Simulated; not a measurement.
# Cu_C in C (Fd-3m), charge 0, part 2 of 2

Aim: the structure, spin and electronic states of Cu_C in C (Fd-3m) with charge 0. The model is a cell of 128 host atoms with 1 C taken out and 1 Cu put in.

Plane-wave PAW DFT, PBEsol; relaxation and single points of a defect supercell.

So far: The structure; Geometry, PBEsol.

## (3) Levels and charges at this geometry

Level of this step: plane-wave PAW DFT, PBEsol; single point of a neutral defect supercell on the structure relaxed with PBEsol; PAW set soft_1.

Defect states can disperse in a cell of this size, so the energy is taken again at a 2×2×2 shifted mesh, on the relaxed structure. This run also reports how far each state near the gap is spread, and the spin density at the nuclei.

The sampling is now a 2×2×2 shifted mesh.

q0_M1.point/input.yaml

```yaml
crystal:
  checkpoint: "../q0_M1.relax.run"
  host: checkpoint
basis:
  ecutwfc: 420
  xc_grid: 2
hamiltonian:
  xc: pbesol
  pseudopotentials: { kind: paw, paw: { folder: soft_1 }, xc_functional: pbe }
kpoints:
  mp_grid: { grid: [2, 2, 2], shift: [0.5, 0.5, 0.5] }
magnetization:
  spin_polarized: true
  initial_magnetization: 1
  spin_locking: { lock_magnetization: hard }
scf:
  occupations: { method: fermi_dirac, width: 0.01 }
  max_iter: 80
output:
  forces: true
  eigenvalues: true
  charged_corrections:
    epsilon: 5.87
    static_epsilon: 5.87
    defect_position: [0.5, 0.5, 0.5]
  eigenstates: { localisation: true }
  populations: true
  efg: {}
checkpoint:
  read: "../q0_M1.relax.run"
  write: "../q0_M1.point.run"
  compress: false
  write_wavefunctions: false
  write_every: 100000
```

Run with:

```
$ dft run input.yaml --threads 4 --pin off --max-ram 15073MiB --backend cpu --events-out ev --progress --plain --runs-dir out
```

Numbers of over 12 decimals in the logs are rounded to 6 here.

The program printed:

```text
[...]
crystal.checkpoint: the structure is that of <dir>, a `relax` run, at its step 10: its result, under pbesol at a charge of 0 e; 128 atoms read, 0 with a starting moment; crystal.structure_sha256 for this input is
[...]
Crystal: 128 atoms, lattice volume = 718.100 Å³
Basis set: ecut = 420 eV, 14163 PW (Γ), exchange–correlation on 144×144×144 points (8 copies of the dense FFT grid, shifted against one another)
Bands: 392, of which v1, the nominal top of the filled ones, is band 264 counted from 1 (263 counted from 0)
Symmetry: 1 space group operations
[...]
k-points: 4 of 8 (time reversal used)
[...]
Stability of the state it starts from, as read at its close in the collinear treatment: not read negative (Ritz values of 1 − χ₀K, real part plus size of imaginary part, from 0.24 to 0.80, by its mixing steps under no symmetry); [...]
Starting moments: Σ|m| = 1 μB on 128 of 128 sites; this step starts from the density that it was given
[...]
iter 1 solved again at ethr=5.93e-5 eV; its pass at ethr=3.10e-3 eV (dr2=3.13e-1 eV) is discarded
[...]
SCF iter  12: F=-37906.241982 eV  HF=-37906.241982 eV  |F-HF|=4.26e-9  |Δ(HF+E_count)|=   1.34e-9  Δρ=5.52e-7 (↑5.52e-7 ↓2.94e-7)  dr2=5.41e-9  dr2_m=4.86e-10  M=1.000 μB ∫|m|=1.130 μB  ethr=6.75e-12  ⟨swp⟩=3.2  Hψ=5726  notcnv=0
SCF 1 converged in 12 iterations: F = -37906.241982 eV  dr2 = 5.41e-9
[...]
SCF converged after 12 iterations
[...]
Magnetization: 1.0000 μB (264.0000 up, 263.0000 down)
Absolute magnetization: 1.1383 μB (∫|ρ↑−ρ↓|, with the PAW one-centre terms)
[...]
Per-site moments (μB) at R_I (Å): [(-2.541304823896223e-5, 0.634348), (0.000256223, 0.634192), (-4.994866771014758e-5, 0.634124), [... 125 left out ...]
Free energy (F): -37906.241982 eV
[...]
Internal energy: -37906.241662 eV  (E = F + TS)
E sigma→0 (E₀):  -37906.241822 eV
Entropy (-TS):   -0.000320 eV (-0.003 meV/atom)
Fermi energy:    15.051953 (↑ 15.071824, ↓ 14.963638) eV
[...]
--- Forces (eV/Å), atoms counted from 1 ---
  atom   1  C      0.03530727     0.03677372     0.03675411
  atom   2  C     -0.02780170    -0.03747693    -0.03765640
  [... 51 atoms left out ...]
  atom  54  C      0.30907261     0.19666356     0.19167687
  atom  55  C      0.07859215    -0.16319842    -0.03377591
  [... 21 atoms left out ...]
  atom  77  C      0.04777613    -0.03515213     0.03835399
  atom  78  C      0.10329408     0.05301631     0.13255876
  [... 4 atoms left out ...]
  atom  83  C      0.04677493     0.03839949    -0.03629757
  atom  84  C      0.10215501     0.13322306     0.05373154
  atom  85  Cu    -0.22632900    -0.05475131    -0.05221335
  atom  86  C      0.02980944     0.02832368     0.02768276
  [... 22 atoms left out ...]
  atom 109  C     -0.03863894     0.05658125    -0.13054783
  [... 5 atoms left out ...]
  atom 115  C     -0.03980577    -0.13129191     0.05703692
  [... 13 atoms left out ...]
  max |Σ_I F_I| component: 1.20e-5 eV/Å
--- PAW observables at the nuclei: V_zz in 10²¹ V/m², potentials from the cell's mean, atoms counted from 1 ---
  [... 106 lines on atoms farther from the defect left out ...]
  atom  54  C  V_zz =    -2.526635   η = 0.2549   by run symmetry: allowed
            electrostatic potential = -420.688237 V   contact ρ = 860.211432 e/Å³   contact ρ_s (e/Å³): all electrons -0.031968, valence -0.050003
  atom  55  C  V_zz =    +0.252131   η = 0.7029   by run symmetry: allowed
[...]
atom  77  C  V_zz =    -0.346426   η = 0.6862   by run symmetry: allowed
[...]
atom  78  C  V_zz =    -0.833902   η = 0.1426   by run symmetry: allowed
[...]
atom  83  C  V_zz =    -0.346215   η = 0.6868   by run symmetry: allowed
[...]
atom  84  C  V_zz =    -0.829410   η = 0.1447   by run symmetry: allowed
[...]
atom  85  Cu V_zz =   -18.259247   η = 0.3259   by run symmetry: allowed
[...]
atom  86  C  V_zz =    -2.782473   η = 0.2097   by run symmetry: allowed
[...]
atom 109  C  V_zz =    +0.311692   η = 0.9229   by run symmetry: allowed
[...]
atom 115  C  V_zz =    +0.311790   η = 0.9158   by run symmetry: allowed
[...]
--- Band table (eV; the first three rows and the last of 8) ---
[...]
[... further k-points left out ...]
--- Löwdin populations: 128 sites ---
  site symbol       q [e]    m [muB]
     0      C      3.9872    -0.0001
     1      C      3.9870     0.0005
  [... 51 atoms left out ...]
    53      C      4.2730    -0.0321
    54      C      4.0007     0.0063
  [... 21 atoms left out ...]
    76      C      3.9885    -0.0053
    77      C      4.1863     0.2824
  [... 4 atoms left out ...]
    82      C      3.9885    -0.0053
    83      C      4.1861     0.2816
    84     Cu     17.8911     0.1297
    85      C      4.2923     0.0765
  [... 22 atoms left out ...]
   108      C      3.9894    -0.0075
  [... 5 atoms left out ...]
   114      C      3.9894    -0.0075
  [... 13 atoms left out ...]
  spilling = 0.003439 (of n_electrons = 527.000000)
```

The job ended after 5.4 min (4 threads of Arm Neoverse V1, shared host; peak memory 5.7 GiB; 21 min of CPU time).

Reading the cycles: dr2 is the Hartree energy of the density residual (eV), the measure of convergence; HF is the Harris–Foulkes estimate of the energy, which meets the free energy F at convergence.

Under PBEsol at a 2×2×2 shifted mesh the largest force component on this structure is 0.31 eV/Å, so it isn't at rest in these settings.

From eigenstates.tsv, first k-point; energies on the run's zero. The participation number counts the atoms that a state is spread over, of 128; bands count from 0.

```tsv
spin	band	energy (eV)	occupation	participation	largest share on	share
down	257	12.362	1.00	116.4	C34	0.01
down	258	12.405	1.00	113.8	C4	0.01
down	259	12.823	1.00	116.6	Cu85	0.02
down	260	13.272	1.00	114.6	Cu85	0.02
down	261	13.302	1.00	115.1	Cu85	0.02
down	262	14.850	1.00	8.3	C86	0.22
down	263	15.455	0.00	8.1	Cu85	0.23
down	264	15.574	0.00	10.4	Cu85	0.23
down	265	18.212	0.00	119.2	C53	0.01
down	266	18.259	0.00	116.8	C95	0.01
down	267	18.280	0.00	116.6	C43	0.02
up	258	12.393	1.00	113.1	C4	0.01
up	259	12.813	1.00	115.6	Cu85	0.02
up	260	13.264	1.00	113.8	Cu85	0.02
up	261	13.273	1.00	111.0	Cu85	0.02
up	262	14.767	1.00	8.1	C86	0.24
up	263	15.027	0.99	8.7	Cu85	0.22
up	264	15.407	0.00	9.9	Cu85	0.22
up	265	18.205	0.00	119.3	C53	0.01
up	266	18.253	0.00	116.8	C95	0.01
up	267	18.273	0.00	116.9	C43	0.02
up	268	18.294	0.00	117.3	C119	0.01
```

Under PBEsol at the first k-point of a 2×2×2 shifted mesh, the highest filled state is spin up, spread over 9 of 128 atoms, and the lowest empty one, 0.38 eV above it, is spin up, spread over 10 of 128 atoms.

Valence electrons by atom (Löwdin), nearest atoms first, with the excess over far atoms of the same element, which can also hold differences between inequivalent host sites (the log counts sites from 0):

```tsv
atom	distance from the centre (Å)	electrons	excess
Cu85	0.13	17.891	-
C78	1.73	4.186	0.199
C84	1.74	4.186	0.199
C54	1.81	4.273	0.286
C86	1.81	4.292	0.305
C109	2.52	3.989	0.002
C115	2.52	3.989	0.002
C77	2.52	3.989	0.001
```

The largest moments in the atoms' spheres: Cu85 0.16, C78 0.11, C84 0.11, C86 0.03, C72 0.02, C90 0.02 μB.

Isotropic hyperfine couplings from the contact spin densities (Fermi contact term with core polarisation, no dipolar part), the largest:

```tsv
atom	isotope	distance from the centre (Å)	contact spin density (e/Å³)	A (MHz)
Cu85	63Cu	0.13	-0.702	-123.4
C78	13C	1.73	0.209	34.8
C84	13C	1.74	0.208	34.7
C72	13C	3.90	0.113	18.8
C90	13C	3.90	0.113	18.8
C70	13C	3.88	0.0746	12.4
C82	13C	3.89	0.0743	12.4
C102	13C	3.88	0.0662	11.0
C114	13C	3.89	0.0660	11.0
C109	13C	2.52	-0.0430	-7.2
```

## (4) What came out

| Property | Result |
| --- | --- |
| charge | 0 |
| total moment | 1.00 μB, locked in the input |
| energy gained in the first finished relaxation of this state as set up | 11.18 eV, from the randomly displaced start |
| largest displacement from the ideal sites | 0.28 Å |
| neighbours of Cu85 | C 1.74, C 1.74, C 1.81, C 1.81, C 2.44, C 2.44, C 2.45, C 2.45 Å |
| move of Cu85 off its site | 0.13 Å |
| highest filled state at the first k-point | spin up, spread over 9 of 128 atoms |
| lowest empty state at the first k-point | 0.38 eV above it, spin up, spread over 10 of 128 atoms |

At charge 0 the cell relaxes by 11.18 eV from its start (a figure that depends in part on that start) in its first finished relaxation; after the last one (PBEsol) atoms stand up to 0.28 Å from the ideal sites; at the first k-point the highest filled state is spread over 9 of 128 atoms and the lowest empty one lies 0.38 eV above it. place-levels (PBEsol) holds charge 0 at 1 μB, and puts (+1/0) at 0.76 eV and (0/−1) at 2.01 eV above the valence top, with a gap of 4.02 eV. The energy fell by 11.184 eV from the randomly displaced start; against the sites as typed, C86 ends farthest off, by 0.28 Å, once the mean shift is taken out. Keep in mind: PBEsol makes the gap too small and tends to spread out bound carriers; force components of up to 0.31 eV/Å remain in a run at the final settings.

[Logs are printed without paths, hosts, clocks, repeated set-up lines and the standing remarks that a program may print on its own settings, such as how far it seeks lower states.]

[Hosts, paths, dates, database ids (printed as entryN), source tags and the programs' standing remarks are cut or masked in the printed files.]

[A defect's name tells the site on which it was built; relaxed atoms can leave that site.]

[For some hosts the program warned that the k-mesh of the response run may be too coarse for force constants and the static dielectric constant; such warnings are not shown here.]
